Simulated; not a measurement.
# Charge state −1 of V_O in ThSiO4 (I4_1/amd), part 2 of 2

Wanted: the geometry of V_O at charge −1 in ThSiO4 (I4_1/amd), and the states that it brings. We take a cell of 48 host atoms with 1 O taken out.

Plane-wave PAW DFT, r2SCAN; relaxation and single points of a defect supercell at fixed charge in a uniform background.

So far: Starting point; Geometry, r2SCAN.

### Step 3. Levels and charges at this geometry

Level of this step: plane-wave PAW DFT, r2SCAN; single point of a charged defect supercell on the structure relaxed with r2SCAN.

This run also reports how far each state near the gap is spread, and the spin density at the nuclei.

qm1_M1.point/input.yaml

```yaml
crystal:
  checkpoint: "../qm1_M1.relax.run"
  host: checkpoint
total_charge: -1
basis:
  ecutwfc: 500
  xc_grid: 2
hamiltonian:
  xc: r2scan
kpoints:
  mp_grid: { grid: [1, 1, 1] }
magnetization:
  spin_polarized: true
  initial_magnetization: 1
  spin_locking: { lock_magnetization: hard }
scf:
  occupations: { method: fermi_dirac, width: 0.01 }
  max_iter: 60
output:
  forces: true
  eigenvalues: true
  charged_corrections:
    epsilon: [3.7, 3.7, 3.93]
    static_epsilon: [14.53, 14.53, 12.47]
    defect_position: [0.494476, 0.670693, 0.505524]
  eigenstates: { localisation: true }
  populations: true
  efg: {}
checkpoint:
  read: "../qm1_M1.relax.run"
  write: "../qm1_M1.point.run"
  compress: false
  write_wavefunctions: false
  write_every: 100000
```

Command:

```sh
$ dft run input.yaml --threads 4 --pin off --max-ram 7536MiB --backend cpu --events-out ev --progress --plain --runs-dir out
```

Numbers of over 12 decimals in the logs are rounded to 6 here.

Output:

```text
[...]
crystal.checkpoint: the structure is that of <dir>, a `relax` run, at its step 9: its result, under r2scan at a charge of -1 e; 47 atoms read, 0 with a starting moment; crystal.structure_sha256 for this input is
Th: projections on atomic orbitals take those of the free atom [Xe 4f14 5d10] 5f0 6s2 6p6 6d2 7s2, of charge +0.00 (hamiltonian.pseudopotentials.projection_atoms); [...]
Th: output.efg is read without spin–orbit coupling, which moves field gradients at and beside such atoms by some per cent and up to a factor of two; PAW files take it under magnetization.noncollinear and magnetization.spin_orbit
[...]
Crystal: 47 atoms, lattice volume = 647.190 Å³
Basis set: ecut = 500 eV, 16423 PW (Γ), exchange–correlation on 144×144×150 points (8 copies of the dense FFT grid, shifted against one another)
Bands: 205, of which v1, the nominal top of the filled ones, is band 158 counted from 1 (157 counted from 0)
Symmetry: 1 space group operations
[...]
k-points: 1
[...]
Stability of the state it starts from, as read at its close in the collinear treatment: not read, because the mixer in use, unlike msr1, does not test its closes by its own steps (another_mixer); its run was given moments
Starting moments: Σ|m| = 1 μB on 47 of 47 sites; this step starts from the density that it was given
[...]
SCF iter   2: F=-128769.916716 eV  HF=-128769.916716 eV  |F-HF|=1.91e-9  |Δ(HF+E_count)|=   1.91e-9  Δρ=4.52e-7 (↑4.52e-7 ↓3.74e-7)  dr2=3.79e-9  dr2_τ=3.39e-11  dr2_m=3.86e-11  M=1.000 μB ∫|m|=1.098 μB  ethr=1.63e-12  ⟨swp⟩=3.0  Hψ=724  notcnv=0
SCF 1 converged in 2 iterations: F = -128769.916716 eV  dr2 = 3.79e-9
[...]
this state was not tested for a lower state beside it, because the mixer in use, unlike msr1, does not test its closes by its own steps (another_mixer; see scf.mixing.algorithm and scf.lower_state_search)
SCF converged after 2 iterations
Magnetization: 1.0000 μB (158.0000 up, 157.0000 down)
Absolute magnetization: 1.0997 μB (∫|ρ↑−ρ↓|, with the PAW one-centre terms)
[...]
Per-site moments (μB) at R_I (Å): [(0.0021221, 0.972161), (0.00249285, 0.974300), (0.00997938, 0.978128), [... 44 left out ...]
Free energy (F): -128769.916716 eV
[...]
Internal energy: -128769.916716 eV  (E = F + TS)
E sigma→0 (E₀):  -128769.916716 eV
Fermi energy:    12.390286 (↑ 12.390296, ↓ 11.001896) eV
[...]
--- Forces (eV/Å), atoms counted from 1 ---
  atom   1  Th     0.00539159    -0.00698865     0.00406244
  atom   2  Th     0.00087972    -0.00083978    -0.02248869
  [... 1 atom left out ...]
  atom   4  Th     0.01269387    -0.00705016     0.00765599
  [... 1 atom left out ...]
  atom   6  Th    -0.00332439    -0.01503081     0.01785392
  [... 4 atoms left out ...]
  atom  11  Si     0.00127934     0.01880852     0.01739357
  [... 8 atoms left out ...]
  atom  20  O     -0.00073841    -0.00339876    -0.00397096
  [... 4 atoms left out ...]
  atom  25  O      0.00084237     0.00009172    -0.01546853
  atom  26  O      0.00650900     0.00992507    -0.00030381
  [... 3 atoms left out ...]
  atom  30  O      0.00131635    -0.01506592    -0.00213243
  [... 2 atoms left out ...]
  atom  33  O     -0.00636382    -0.01186754     0.01499179
  [... 8 atoms left out ...]
  atom  42  O     -0.00799250    -0.00323016     0.01719940
  [... 3 atoms left out ...]
  atom  46  O     -0.01968385     0.01564287    -0.01661584
  [... 1 atom left out ...]
  max |Σ_I F_I| component: 3.71e-4 eV/Å
--- PAW observables at the nuclei: V_zz in 10²¹ V/m², potentials from the cell's mean, atoms counted from 1 ---
  [... 6 lines on atoms farther from the defect left out ...]
  atom   4  Th V_zz =   +23.948337   η = 0.7894   by run symmetry: allowed
            electrostatic potential = -20414.180263 V   contact ρ = 31061850.911132 e/Å³   contact ρ_s (e/Å³): all electrons +3.717493, valence +6.221760
  [... 2 lines on atoms farther from the defect left out ...]
  atom   6  Th V_zz =   +37.854149   η = 0.5081   by run symmetry: allowed
[...]
atom  11  Si V_zz =    -5.928578   η = 0.2517   by run symmetry: allowed
[...]
atom  20  O  V_zz =    +4.961576   η = 0.2571   by run symmetry: allowed
[...]
atom  25  O  V_zz =    +4.859462   η = 0.1330   by run symmetry: allowed
[...]
atom  26  O  V_zz =    +4.588678   η = 0.1068   by run symmetry: allowed
[...]
atom  30  O  V_zz =    +4.880601   η = 0.0481   by run symmetry: allowed
[...]
atom  33  O  V_zz =    +4.648355   η = 0.1574   by run symmetry: allowed
[...]
atom  42  O  V_zz =    +4.661080   η = 0.0445   by run symmetry: allowed
[...]
atom  46  O  V_zz =    +5.204437   η = 0.1339   by run symmetry: allowed
[...]
F Makov-Payne    = n/a  (the rows are of the electrons' constant alone; dft place-levels tells what screens the charge)
[...]
--- Band table (eV) ---
[...]
--- Löwdin populations: 47 sites ---
  site symbol       q [e]    m [muB]
     0     Th     10.6555     0.0049
     1     Th     10.6640     0.0080
  [... 1 atom left out ...]
     3     Th     10.8595     0.3320
  [... 1 atom left out ...]
     5     Th     10.8620     0.4676
  [... 4 atoms left out ...]
    10     Si      2.9877     0.0611
  [... 8 atoms left out ...]
    19      O      6.7108     0.0082
  [... 4 atoms left out ...]
    24      O      6.7044    -0.0026
    25      O      6.7146     0.0028
  [... 3 atoms left out ...]
    29      O      6.6812    -0.0025
  [... 2 atoms left out ...]
    32      O      6.6706     0.0107
  [... 8 atoms left out ...]
    41      O      6.7018    -0.0022
  [... 3 atoms left out ...]
    45      O      6.6858    -0.0012
  [... 1 atom left out ...]
  spilling = 0.007452 (of n_electrons = 315.000000)
```

The job ended after 22 s (4 threads of Arm Neoverse V1, shared host; peak memory 1.5 GiB; 78 s of CPU time).

From eigenstates.tsv, first k-point; energies on the run's zero. The participation number counts the atoms that a state is spread over, of 47; bands count from 0.

| spin | band | energy (eV) | occupation | participation | largest share on | share |
| --- | --- | --- | --- | --- | --- | --- |
| down | 151 | 6.782 | 1.00 | 18.9 | O20 | 0.09 |
| down | 152 | 6.810 | 1.00 | 14.8 | O30 | 0.15 |
| down | 153 | 6.862 | 1.00 | 12.4 | O30 | 0.17 |
| down | 154 | 7.041 | 1.00 | 21.6 | O35 | 0.10 |
| down | 155 | 7.093 | 1.00 | 14.6 | O46 | 0.13 |
| down | 156 | 9.231 | 1.00 | 3.8 | Si11 | 0.48 |
| down | 157 | 12.774 | 0.00 | 13.8 | Th1 | 0.16 |
| down | 158 | 12.795 | 0.00 | 13.4 | Th1 | 0.16 |
| down | 159 | 12.899 | 0.00 | 6.1 | Th3 | 0.33 |
| down | 160 | 12.951 | 0.00 | 8.8 | Th1 | 0.22 |
| down | 161 | 12.972 | 0.00 | 9.7 | Th1 | 0.18 |
| up | 152 | 6.806 | 1.00 | 15.2 | O30 | 0.15 |
| up | 153 | 6.859 | 1.00 | 12.4 | O30 | 0.17 |
| up | 154 | 7.037 | 1.00 | 21.4 | O35 | 0.10 |
| up | 155 | 7.089 | 1.00 | 14.7 | O46 | 0.13 |
| up | 156 | 9.048 | 1.00 | 4.2 | Si11 | 0.46 |
| up | 157 | 12.070 | 1.00 | 5.5 | Th6 | 0.34 |
| up | 158 | 12.711 | 0.00 | 8.8 | Th6 | 0.25 |
| up | 159 | 12.779 | 0.00 | 11.9 | Th1 | 0.16 |
| up | 160 | 12.897 | 0.00 | 6.4 | Th3 | 0.30 |
| up | 161 | 12.943 | 0.00 | 9.0 | Th1 | 0.19 |
| up | 162 | 12.953 | 0.00 | 9.9 | Th1 | 0.17 |

Under r2SCAN at the zone centre alone, the highest filled state is spin up, spread over 6 of 47 atoms, and the lowest empty one, 0.64 eV above it, is spin up, spread over 9 of 47 atoms.

Valence electrons by atom (Löwdin), nearest atoms first, with the excess over far atoms of the same element, which can also hold differences between inequivalent host sites (the log counts sites from 0):

| atom | distance from the centre (Å) | electrons | excess |
| --- | --- | --- | --- |
| Si11 | 1.43 | 2.988 | 0.700 |
| Th6 | 2.27 | 10.862 | 0.198 |
| Th4 | 2.42 | 10.860 | 0.196 |
| O30 | 2.44 | 6.681 | -0.033 |
| O46 | 2.70 | 6.686 | -0.029 |
| O33 | 2.81 | 6.671 | -0.044 |
| O42 | 2.92 | 6.702 | -0.013 |
| O25 | 3.05 | 6.704 | -0.010 |

The largest moments in the atoms' spheres: Th6 0.18, Th4 0.12, Th3 0.01, O20 0.01, Th5 0.01, O33 0.01 μB.

Isotropic hyperfine couplings from the contact spin densities (Fermi contact term with core polarisation, no dipolar part), the largest:

| atom | isotope | distance from the centre (Å) | contact spin density (e/Å³) | A (MHz) |
| --- | --- | --- | --- | --- |
| Th4 | 229Th | 2.42 | 3.72 | 79.3 |
| Th6 | 229Th | 2.27 | 2.46 | 52.6 |
| Si11 | 29Si | 1.43 | 0.198 | -26.0 |
| O33 | 17O | 2.81 | 0.246 | -22.1 |
| Si15 | 29Si | 4.39 | 0.110 | -14.5 |
| O28 | 17O | 4.60 | 0.0539 | -4.8 |
| O23 | 17O | 3.14 | 0.0537 | -4.8 |
| O42 | 17O | 2.92 | 0.0525 | -4.7 |
| O46 | 17O | 2.70 | -0.0424 | 3.8 |
| O39 | 17O | 4.45 | 0.0394 | -3.5 |

From the caveats of place-levels on the r2SCAN run of this state at the zone centre alone, each cut to its opening words:

- charge −1 (1 μB): its only k-point is the zone centre, where a defect's energies can be off by tenths of an eV or more
- charge −1 (1 μB): the far atoms show a dipole or second moment of the defect's charge, for which the correction takes or leaves out 0.74 eV: further moments aren't read, and the [...]
- charge −1 (1 μB): flagged: stability check not made

### Step 4. Results

- charge: −1
- total moment: 1.00 μB, locked in the input
- energy gained in the first finished relaxation of this state as set up: 3.71 eV, from the randomly displaced start
- largest displacement from the ideal sites: 0.23 Å
- atoms nearest to the centre: Si 1.43, Th 2.27, Th 2.42, O 2.44, O 2.70, O 2.81 Å
- correction by place-levels, image charge and alignment (r2SCAN): 0.34 eV
- highest filled state at the first k-point: spin up, spread over 6 of 47 atoms
- lowest empty state at the first k-point: 0.64 eV above it, spin up, spread over 9 of 47 atoms
- largest contact hyperfine coupling: 79 MHz (229Th, Th4)

In words: At charge −1 the cell relaxes by 3.71 eV from its start (a figure that depends in part on that start) in its first finished relaxation; after the last one (r2SCAN) atoms stand up to 0.23 Å from the ideal sites; at the first k-point the highest filled state is spread over 6 of 47 atoms and the lowest empty one lies 0.64 eV above it. place-levels (r2SCAN) holds charge −1 at 1 μB, and puts (0/−1) at 5.48 eV above the valence top, with a gap of 5.62 eV. The energy fell by 3.711 eV from the randomly displaced start; against the sites as typed, Si11 ends farthest off, by 0.23 Å, once the mean shift is taken out. Against a neutral run at the same places, place-levels reads the difference in charge as narrow (1.22 Å where it is widest against the cell, wide from 1.37 Å); the carrier so read can be that of either run. What this leaves open: sampling at the zone centre alone can move energies of charged and open-shell states by tenths of an eV or more in cells of this size; r2SCAN makes the gap too small and tends to spread out bound carriers; spin–orbit coupling, which can matter with heavy atoms, is left out.

[Logs are printed without paths, hosts, clocks, repeated set-up lines and the standing remarks that a program may print on its own settings, such as how far it seeks lower states.]

[Hosts, paths, dates, database ids (printed as entryN), source tags and the programs' standing remarks are cut or masked in the printed files.]

[A defect's name tells the site on which it was built; relaxed atoms can leave that site.]

[For some hosts the program warned that the k-mesh of the response run may be too coarse for force constants and the static dielectric constant; such warnings are not shown here.]
